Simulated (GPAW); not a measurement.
**Near-edge structure at the Si K edge of SiC (Moissanite 3C, F-43m)**

How does the Si K edge of SiC (Moissanite 3C, F-43m) move when the bonds are compressed or stretched?

Calculated with GPAW 26.7.0; X-ray absorption from dipole matrix elements to empty bands, plane-wave PAW PBE.

Most raw output is cut from this account.

### Step 1. The starting structure

Symmetry: F-43m, No. 216, cubic system. The conventional cell has a = 4.358 Å, b = 4.358 Å, c = 4.358 Å, α = 90.00°, β = 90.00°, γ = 90.00°. Nearest to Si lie 4 C at 1.89 Å. Nearest to C lie 4 Si at 1.89 Å. Farther neighbours are not listed.

Structure file:

```cif
data_structure
_symmetry_space_group_name_H-M 'F-43m'
_symmetry_Int_Tables_number 216
_cell_length_a 4.3580
_cell_length_b 4.3580
_cell_length_c 4.3580
_cell_angle_alpha 90.000
_cell_angle_beta 90.000
_cell_angle_gamma 90.000
_cell_volume 82.77
loop_
_atom_site_label
_atom_site_type_symbol
_atom_site_symmetry_multiplicity
_atom_site_Wyckoff_symbol
_atom_site_fract_x
_atom_site_fract_y
_atom_site_fract_z
_atom_site_occupancy
Si1 Si 4 a 0.00000 0.00000 0.00000 1
C1 C 4 c 0.25000 0.25000 0.25000 1
```

### Step 2. Ground state of the crystal

The ground state comes first: it tells whether the system has a gap, which decides how the excited electron is treated.

Contents of scf.py:

```python
import numpy as np
from ase import Atoms
from ase.parallel import parprint, paropen
from gpaw import GPAW, PW, FermiDirac, Mixer, MixerDif, setup_paths
from gpaw.test import gen
setup_paths.insert(0, '.')
gen('Si', name='nch1s', xcname='PBE', corehole=(1, 0, 0), write_xml=True)
from gpaw.mpi import world
world.barrier()

atoms = Atoms('SiC',
    cell=[[0, 2.179, 2.179],
     [2.179, 0, 2.179],
     [2.179, 2.179, 0]],
    scaled_positions=[[0, 0, 0],
     [0.75, 0.75, 0.75]],
    pbc=True)
atoms.calc = calc = GPAW(legacy_gpaw=True, mode=PW(430, force_complex_dtype=True), xc='PBE', setups={0: 'nch1s'},
    kpts={'size': (10, 10, 10), 'gamma': True}, occupations=FermiDirac(0.05),
    charge=0, mixer=Mixer(0.1, 5, 50), maxiter=150,
    convergence={'density': 0.0001, 'eigenstates': 1e-6}, txt='scf.txt')
energy = atoms.get_potential_energy() + calc.get_reference_energy()
ef = calc.get_fermi_level()
out = dict(energy=energy, fermi=ef, forces=atoms.get_forces().tolist())
parprint(f'all-electron energy {energy:.4f} eV, Fermi level {ef:.4f} eV')
ev = np.array([[calc.get_eigenvalues(k, s) for k in range(len(calc.get_ibz_k_points()))] for s in range(calc.get_number_of_spins())])
out['homo'], out['lumo'], out['counts'] = ev[ev < ef].max(), ev[ev > ef].min(), sorted(set((ev < ef).sum((0, 2)).tolist()))
out['filled'] = (ev[:, 0] < ef).sum(1).tolist()
import json
with paropen('out.json', 'w') as f:
    json.dump(out, f)
```

The run is started by

```console
$ OMP_NUM_THREADS=1 mpirun -n 4 gpaw python scf.py
```

Elapsed: 3.6 s, on 4 MPI ranks of Arm Neoverse V1, shared host; peak memory 0.15 GiB; 14 s of CPU time.

The mesh shows a gap of 1.34 eV, so the hole is first treated in a charged cell, without the excited electron.

### Step 3. Reference energy of the supercell

The photon energy needs a difference of total energies, so the cell and mesh of the coming hole run are first run without a hole.

scf.py: that of step 2 with these lines changed.

```diff
@@ -10,11 +10,25 @@
 
-atoms = Atoms('SiC',
-    cell=[[0, 2.179, 2.179],
-     [2.179, 0, 2.179],
-     [2.179, 2.179, 0]],
+atoms = Atoms('Si8C8',
+    cell=[[0, 4.358, 4.358],
+     [4.358, 0, 4.358],
+     [4.358, 4.358, 0]],
     scaled_positions=[[0, 0, 0],
-     [0.75, 0.75, 0.75]],
+     [0, 0, 0.5],
+     [0, 0.5, 0],
+     [0.5, 0, 0],
+     [0, 0.5, 0.5],
+     [0.5, 0, 0.5],
+     [0.5, 0.5, 0],
+     [0.5, 0.5, 0.5],
+     [0.375, 0.375, 0.375],
+     [0.375, 0.375, 0.875],
+     [0.375, 0.875, 0.375],
+     [0.875, 0.375, 0.375],
+     [0.375, 0.875, 0.875],
+     [0.875, 0.375, 0.875],
+     [0.875, 0.875, 0.375],
+     [0.875, 0.875, 0.875]],
     pbc=True)
 atoms.calc = calc = GPAW(legacy_gpaw=True, mode=PW(430, force_complex_dtype=True), xc='PBE', setups={0: 'nch1s'},
-    kpts={'size': (10, 10, 10), 'gamma': True}, occupations=FermiDirac(0.05),
+    kpts={'size': (4, 4, 4), 'gamma': True}, occupations=FermiDirac(0.02),
     charge=0, mixer=Mixer(0.1, 5, 50), maxiter=150,
```

Wall time 13 s (4 MPI ranks); peak memory 0.25 GiB; 51 s of CPU time.

Reference energy: -71431.211 eV with the cores included.

### Step 4. Spectrum with FCH, Si atom 1

The holes are 6.2 Å apart. In GPAW the data set carries the hole's charge, so charge=0 means a charged cell and charge=-1 a neutral one. The excited electron is left out and a uniform background balances the charge. After the field has converged, empty bands are computed with the density fixed and the dipole matrix elements are summed.

The absorber has 4 C at 1.89 Å (tetrahedral, site symmetry -43m).

Contents of xas.py:

```python
import numpy as np
from ase import Atoms
from ase.parallel import parprint, paropen
from gpaw import GPAW, PW, FermiDirac, Mixer, MixerDif, setup_paths
from gpaw.test import gen
setup_paths.insert(0, '.')
gen('Si', name='fch1s', xcname='PBE', corehole=(1, 0, 1), write_xml=True)
from gpaw.mpi import world
world.barrier()

atoms = Atoms('Si8C8',
    cell=[[0, 4.358, 4.358],
     [4.358, 0, 4.358],
     [4.358, 4.358, 0]],
    scaled_positions=[[0, 0, 0],
     [0, 0, 0.5],
     [0, 0.5, 0],
     [0.5, 0, 0],
     [0, 0.5, 0.5],
     [0.5, 0, 0.5],
     [0.5, 0.5, 0],
     [0.5, 0.5, 0.5],
     [0.375, 0.375, 0.375],
     [0.375, 0.375, 0.875],
     [0.375, 0.875, 0.375],
     [0.875, 0.375, 0.375],
     [0.375, 0.875, 0.875],
     [0.875, 0.375, 0.875],
     [0.875, 0.875, 0.375],
     [0.875, 0.875, 0.875]],
    pbc=True)
atoms.calc = calc = GPAW(legacy_gpaw=True, mode=PW(430, force_complex_dtype=True), xc='PBE', setups={0: 'fch1s'},
    kpts={'size': (4, 4, 4), 'gamma': True}, occupations=FermiDirac(0.02),
    charge=0, mixer=Mixer(0.1, 5, 50), maxiter=150,
    convergence={'density': 0.0001, 'eigenstates': 1e-6}, txt='scf.txt')
energy = atoms.get_potential_energy() + calc.get_reference_energy()
ef = calc.get_fermi_level()
out = dict(energy=energy, fermi=ef, forces=atoms.get_forces().tolist())
parprint(f'all-electron energy {energy:.4f} eV, Fermi level {ef:.4f} eV')
ev = np.array([[calc.get_eigenvalues(k, s) for k in range(len(calc.get_ibz_k_points()))] for s in range(calc.get_number_of_spins())])
out['homo'], out['lumo'], out['counts'] = ev[ev < ef].max(), ev[ev > ef].min(), sorted(set((ev < ef).sum((0, 2)).tolist()))
out['filled'] = (ev[:, 0] < ef).sum(1).tolist()

from ase.units import Ha
from gpaw.xas import dipole_matrix_elements
nb = int(calc.get_number_of_electrons() / 2) + 101
top, nb = nb, nb + 8 + nb // 12
nscf = calc.fixed_density(kpts={'size': (5, 5, 5), 'gamma': True}, nbands=nb,
    convergence={'bands': top, 'eigenstates': 5e-3}, maxiter=60, txt='nscf.txt')
cell = atoms.cell.array
ops = [cell.T @ U.T @ np.linalg.inv(cell.T) for U in nscf.wfs.kd.symmetry.op_scc]
filled = [32]  # bands filled in the ground state, by spin
E = np.arange(-6, 34, 0.1)
fwhm = np.interp(E, [4, 25], [0.9, 3.5])
Y, X, zero, highest = 0, 0, 1e9, 1e9
for spin in range(nscf.get_number_of_spins()):
    wfs = nscf.wfs
    mine = wfs.bd.get_slice()  # this rank's bands
    A = dipole_matrix_elements(wfs.setups[0])
    eps = np.zeros((wfs.kd.nibzkpts, nb))
    d = np.zeros((3, A.shape[1], wfs.kd.nibzkpts, nb), complex)
    for kpt in wfs.kpt_u:
        if kpt.s == spin and 0 in kpt.P_ani:
            eps[kpt.k, mine] = kpt.eps_n * Ha
            d[:, :, kpt.k, mine] = (kpt.weight * wfs.nspins / 2) ** 0.5 * np.inner(A, kpt.P_ani[0])
    world.sum(eps)
    world.sum(d)
    T = np.einsum('amkn,bmkn->abkn', d, d.conj()).real
    T = sum(np.einsum('ai,ijkn,bj->abkn', R, T, R) for R in ops) / len(ops)
    empty = np.ones_like(eps, bool) & (np.arange(nb) >= filled[spin])
    zero, highest = min(zero, eps[empty].min()), min(highest, eps[:, top - 1].min())
    lines = [(eps, T, empty)] if spin == 0 else lines + [(eps, T, empty)]
for eps, T, empty in lines:
    f = np.einsum('aakn->akn', T).reshape(3, -1)
    x = eps.ravel() - zero
    w = np.interp(x, E, fwhm) / 2.35482
    g = np.exp(-0.5 * ((E[:, None] - x) / w) ** 2) / (w * (2 * np.pi) ** 0.5)
    Y = Y + (f * empty.ravel()) @ g.T
    X = X + (f * ~empty.ravel()) @ g.T
out.update(E=E.round(2).tolist(), xas=Y.tolist(), xes=X.tolist(), zero=zero, valid=highest - zero, nk=len(eps), nb=nb)
for i in range(0, len(E), 10):
    parprint(f'{E[i]:7.2f}', *(f'{v:10.3e}' for v in Y[:, i]))
import json
with paropen('out.json', 'w') as f:
    json.dump(out, f)
```

The run is started by

```console
$ OMP_NUM_THREADS=1 mpirun -n 4 gpaw python xas.py
```

Wall time 42 s (4 MPI ranks); peak memory 0.27 GiB; 2.8 min of CPU time.

The Si K spectrum, Si atom 1, full core hole (charged cell) (energy from the lowest empty level; intensity scaled to a mean of 1 over the first 20 eV):

| E (eV) | intensity |
| --- | --- |
| -2.0 | 0.00 |
| -1.0 | 0.00 |
| 0.0 | 0.05 |
| 1.0 | 0.40 |
| 2.0 | 0.98 |
| 3.0 | 0.78 |
| 4.0 | 1.78 |
| 5.0 | 2.06 |
| 6.0 | 2.52 |
| 7.0 | 1.04 |
| 8.0 | 0.89 |
| 9.0 | 0.72 |
| 10.0 | 0.72 |
| 11.0 | 0.83 |
| 12.0 | 0.64 |
| 13.0 | 0.41 |
| 14.0 | 0.41 |
| 15.0 | 0.41 |
| 16.0 | 0.46 |
| 17.0 | 0.85 |
| 18.0 | 1.53 |
| 19.0 | 1.82 |
| 20.0 | 1.36 |
| 21.0 | 0.79 |
| 22.0 | 0.53 |
| 23.0 | 0.44 |
| 24.0 | 0.43 |
| 25.0 | 0.47 |
| 26.0 | 0.52 |
| 27.0 | 0.58 |

Main maxima below 24 eV (height): 2.3 eV (1.07), 4.1 eV (1.81), 5.6 eV (2.85), 11.1 eV (0.83) and 18.9 eV (1.82). A K edge sees empty p states on the absorber.

The hole costs E(hole) − E(ground) = 1842.93 eV, and the lowest empty level of the hole cell on the spectrum's mesh lies at 9.57 eV, which puts the zero at 1852.49 eV. One term is added: -14.97 eV, since the hole is spin-paired here and a spin-polarised one costs that much less in the free atom (computed apart). The photon energy is then 1837.52 eV. The tabulated edge of the element is 1839 eV. The functional and the charged cell's background leave an error of a few eV in such absolute values.

### Step 5. Supercell without a hole, the energy reference

The cell changes for the next run, so it gets a reference energy of its own.

The cell differs from the one that the last finished run ended in (a 6.163 → 6.037 Å, b 6.163 → 6.037 Å, c 6.163 → 6.037 Å).

scf.py: that of step 3 with these lines changed.

```diff
@@ -11,5 +11,5 @@
 atoms = Atoms('Si8C8',
-    cell=[[0, 4.358, 4.358],
-     [4.358, 0, 4.358],
-     [4.358, 4.358, 0]],
+    cell=[[0, 4.26903626, 4.26903626],
+     [4.26903626, 0, 4.26903626],
+     [4.26903626, 4.26903626, 0]],
     scaled_positions=[[0, 0, 0],
```

The run is started by

```console
$ OMP_NUM_THREADS=1 mpirun -n 4 gpaw python scf.py
```

Wall time 14 s (4 MPI ranks); peak memory 0.25 GiB.

Reference energy: -71430.434 eV with the cores included.

### Step 6. Spectrum with FCH, Si atom 1

Shorter bonds are expected to push antibonding states and scattering resonances up, and longer ones down; the cell is scaled to test that.

Changed against the first core-hole run: volume scale from 1 to 0.94.

xas.py: that of step 4 with these lines changed.

```diff
@@ -11,5 +11,5 @@
 atoms = Atoms('Si8C8',
-    cell=[[0, 4.358, 4.358],
-     [4.358, 0, 4.358],
-     [4.358, 4.358, 0]],
+    cell=[[0, 4.26903626, 4.26903626],
+     [4.26903626, 0, 4.26903626],
+     [4.26903626, 4.26903626, 0]],
     scaled_positions=[[0, 0, 0],
@@ -45,3 +45,3 @@
 from gpaw.xas import dipole_matrix_elements
-nb = int(calc.get_number_of_electrons() / 2) + 101
+nb = int(calc.get_number_of_electrons() / 2) + 95
 top, nb = nb, nb + 8 + nb // 12
```

The run is started by

```console
$ OMP_NUM_THREADS=1 mpirun -n 4 gpaw python xas.py
```

The job ended after 40 s (4 MPI ranks; peak memory 0.27 GiB).

| E (eV) | first run | this run |
| --- | --- | --- |
| -2.0 | 0.00 | 0.00 |
| -1.0 | 0.00 | 0.00 |
| 0.0 | 0.05 | 0.04 |
| 1.0 | 0.40 | 0.29 |
| 2.0 | 0.98 | 0.80 |
| 3.0 | 0.78 | 0.86 |
| 4.0 | 1.78 | 1.40 |
| 5.0 | 2.06 | 1.75 |
| 6.0 | 2.52 | 2.91 |
| 7.0 | 1.04 | 1.70 |
| 8.0 | 0.89 | 1.00 |
| 9.0 | 0.72 | 0.88 |
| 10.0 | 0.72 | 0.73 |
| 11.0 | 0.83 | 0.83 |
| 12.0 | 0.64 | 0.90 |
| 13.0 | 0.41 | 0.63 |
| 14.0 | 0.41 | 0.45 |
| 15.0 | 0.41 | 0.44 |
| 16.0 | 0.46 | 0.40 |
| 17.0 | 0.85 | 0.46 |
| 18.0 | 1.53 | 0.87 |
| 19.0 | 1.82 | 1.58 |
| 20.0 | 1.36 | 1.98 |
| 21.0 | 0.79 | 1.64 |
| 22.0 | 0.53 | 1.04 |
| 23.0 | 0.44 | 0.69 |
| 24.0 | 0.43 | 0.55 |
| 25.0 | 0.47 | 0.52 |
| 26.0 | 0.52 | 0.54 |
| 27.0 | 0.58 | 0.59 |

Against the first run the r.m.s. difference is 34 %. A shift of +0.6 eV leaves 18 %. The highest intensity below 16 eV goes from 5.6 eV (2.85) to 6.1 eV (2.94).

The photon energy of the zero moves by -0.25 eV.

### Step 7. Reference energy of the supercell

The cell differs from the one that the last finished run ended in (a 6.037 → 6.101 Å, b 6.037 → 6.101 Å, c 6.037 → 6.101 Å).

scf.py: that of step 5 with these lines changed.

```diff
@@ -11,5 +11,5 @@
 atoms = Atoms('Si8C8',
-    cell=[[0, 4.26903626, 4.26903626],
-     [4.26903626, 0, 4.26903626],
-     [4.26903626, 4.26903626, 0]],
+    cell=[[0, 4.31397679, 4.31397679],
+     [4.31397679, 0, 4.31397679],
+     [4.31397679, 4.31397679, 0]],
     scaled_positions=[[0, 0, 0],
```

The run is started by

```console
$ OMP_NUM_THREADS=1 mpirun -n 4 gpaw python scf.py
```

Elapsed: 15 s, on 4 MPI ranks; peak memory 0.25 GiB; 59 s of CPU time.

Reference energy: -71430.951 eV with the cores included.

### Step 8. Spectrum with FCH, Si atom 1

Changed against the first core-hole run: volume scale from 1 to 0.97.

xas.py: that of step 6 with these lines changed.

```diff
@@ -11,5 +11,5 @@
 atoms = Atoms('Si8C8',
-    cell=[[0, 4.26903626, 4.26903626],
-     [4.26903626, 0, 4.26903626],
-     [4.26903626, 4.26903626, 0]],
+    cell=[[0, 4.31397679, 4.31397679],
+     [4.31397679, 0, 4.31397679],
+     [4.31397679, 4.31397679, 0]],
     scaled_positions=[[0, 0, 0],
@@ -45,3 +45,3 @@
 from gpaw.xas import dipole_matrix_elements
-nb = int(calc.get_number_of_electrons() / 2) + 95
+nb = int(calc.get_number_of_electrons() / 2) + 98
 top, nb = nb, nb + 8 + nb // 12
```

The run is started by

```console
$ OMP_NUM_THREADS=1 mpirun -n 4 gpaw python xas.py
```

Elapsed: 41 s, on 4 MPI ranks; peak memory 0.27 GiB.

| E (eV) | first run | this run |
| --- | --- | --- |
| -2.0 | 0.00 | 0.00 |
| -1.0 | 0.00 | 0.00 |
| 0.0 | 0.05 | 0.05 |
| 1.0 | 0.40 | 0.34 |
| 2.0 | 0.98 | 0.89 |
| 3.0 | 0.78 | 0.80 |
| 4.0 | 1.78 | 1.63 |
| 5.0 | 2.06 | 1.82 |
| 6.0 | 2.52 | 2.84 |
| 7.0 | 1.04 | 1.28 |
| 8.0 | 0.89 | 0.93 |
| 9.0 | 0.72 | 0.79 |
| 10.0 | 0.72 | 0.72 |
| 11.0 | 0.83 | 0.84 |
| 12.0 | 0.64 | 0.78 |
| 13.0 | 0.41 | 0.49 |
| 14.0 | 0.41 | 0.42 |
| 15.0 | 0.41 | 0.42 |
| 16.0 | 0.46 | 0.40 |
| 17.0 | 0.85 | 0.61 |
| 18.0 | 1.53 | 1.20 |
| 19.0 | 1.82 | 1.82 |
| 20.0 | 1.36 | 1.76 |
| 21.0 | 0.79 | 1.17 |
| 22.0 | 0.53 | 0.71 |
| 23.0 | 0.44 | 0.53 |
| 24.0 | 0.43 | 0.47 |
| 25.0 | 0.47 | 0.48 |
| 26.0 | 0.52 | 0.52 |
| 27.0 | 0.58 | 0.58 |

Against the first run the r.m.s. difference is 17 %. A shift of +0.2 eV leaves 10 %. The highest intensity below 16 eV goes from 5.6 eV (2.85) to 5.9 eV (2.88).

The photon energy of the zero moves by -0.12 eV.

### Step 9. Supercell without a hole, the energy reference

The cell differs from the one that the last finished run ended in (a 6.101 → 6.224 Å, b 6.101 → 6.224 Å, c 6.101 → 6.224 Å).

scf.py: that of step 7 with these lines changed.

```diff
@@ -11,5 +11,5 @@
 atoms = Atoms('Si8C8',
-    cell=[[0, 4.31397679, 4.31397679],
-     [4.31397679, 0, 4.31397679],
-     [4.31397679, 4.31397679, 0]],
+    cell=[[0, 4.40115132, 4.40115132],
+     [4.40115132, 0, 4.40115132],
+     [4.40115132, 4.40115132, 0]],
     scaled_positions=[[0, 0, 0],
```

The run is started by

```console
$ OMP_NUM_THREADS=1 mpirun -n 4 gpaw python scf.py
```

It took 14 s on 4 MPI ranks; peak memory 0.25 GiB; 57 s of CPU time.

Reference energy: -71431.266 eV with the cores included.

### Step 10. Spectrum with FCH, Si atom 1

Changed against the first core-hole run: volume scale from 1 to 1.03.

xas.py: that of step 8 with these lines changed.

```diff
@@ -11,5 +11,5 @@
 atoms = Atoms('Si8C8',
-    cell=[[0, 4.31397679, 4.31397679],
-     [4.31397679, 0, 4.31397679],
-     [4.31397679, 4.31397679, 0]],
+    cell=[[0, 4.40115132, 4.40115132],
+     [4.40115132, 0, 4.40115132],
+     [4.40115132, 4.40115132, 0]],
     scaled_positions=[[0, 0, 0],
@@ -45,3 +45,3 @@
 from gpaw.xas import dipole_matrix_elements
-nb = int(calc.get_number_of_electrons() / 2) + 98
+nb = int(calc.get_number_of_electrons() / 2) + 104
 top, nb = nb, nb + 8 + nb // 12
```

The run is started by

```console
$ OMP_NUM_THREADS=1 mpirun -n 4 gpaw python xas.py
```

Elapsed: 43 s, on 4 MPI ranks; peak memory 0.28 GiB; 2.8 min of CPU time.

| E (eV) | first run | this run |
| --- | --- | --- |
| -2.0 | 0.00 | 0.00 |
| -1.0 | 0.00 | 0.00 |
| 0.0 | 0.05 | 0.06 |
| 1.0 | 0.40 | 0.47 |
| 2.0 | 0.98 | 1.06 |
| 3.0 | 0.78 | 0.82 |
| 4.0 | 1.78 | 1.80 |
| 5.0 | 2.06 | 2.42 |
| 6.0 | 2.52 | 2.04 |
| 7.0 | 1.04 | 0.95 |
| 8.0 | 0.89 | 0.85 |
| 9.0 | 0.72 | 0.69 |
| 10.0 | 0.72 | 0.73 |
| 11.0 | 0.83 | 0.78 |
| 12.0 | 0.64 | 0.52 |
| 13.0 | 0.41 | 0.37 |
| 14.0 | 0.41 | 0.42 |
| 15.0 | 0.41 | 0.43 |
| 16.0 | 0.46 | 0.59 |
| 17.0 | 0.85 | 1.16 |
| 18.0 | 1.53 | 1.73 |
| 19.0 | 1.82 | 1.58 |
| 20.0 | 1.36 | 0.97 |
| 21.0 | 0.79 | 0.56 |
| 22.0 | 0.53 | 0.43 |
| 23.0 | 0.44 | 0.40 |
| 24.0 | 0.43 | 0.42 |
| 25.0 | 0.47 | 0.47 |
| 26.0 | 0.52 | 0.53 |

The scaled spectrum changes by 16 % r.m.s. A shift of -0.2 eV leaves 8 %. The highest intensity below 16 eV goes from 5.6 eV (2.85) to 5.4 eV (2.87).

The photon energy of the zero moves by +0.11 eV.

### Step 11. Reference energy of the supercell

The cell differs from the one that the last finished run ended in (a 6.224 → 6.284 Å, b 6.224 → 6.284 Å, c 6.224 → 6.284 Å).

scf.py: that of step 9 with these lines changed.

```diff
@@ -11,5 +11,5 @@
 atoms = Atoms('Si8C8',
-    cell=[[0, 4.40115132, 4.40115132],
-     [4.40115132, 0, 4.40115132],
-     [4.40115132, 4.40115132, 0]],
+    cell=[[0, 4.44347268, 4.44347268],
+     [4.44347268, 0, 4.44347268],
+     [4.44347268, 4.44347268, 0]],
     scaled_positions=[[0, 0, 0],
```

The run is started by

```console
$ OMP_NUM_THREADS=1 mpirun -n 4 gpaw python scf.py
```

Elapsed: 12 s, on 4 MPI ranks; peak memory 0.26 GiB.

Reference energy: -71431.135 eV with the cores included.

[end of part 1 of 2]

[Logs are printed without paths, hosts, clocks, repeated set-up lines and the standing remarks that a program may print on its own settings, such as how far it seeks lower states.]

[Hosts, paths, dates, database ids (printed as entryN), source tags and the programs' standing remarks are cut or masked in the printed files.]

[Lists of maxima count a maximum above −3 eV only where it reaches 4 % of the highest in the window and stands out from its surroundings by 2 % of it (1.5 % where it reaches 55 %); shoulders and weaker maxima are passed over, and of the rest the first, up to two pre-edge ones and the few strongest are named.]
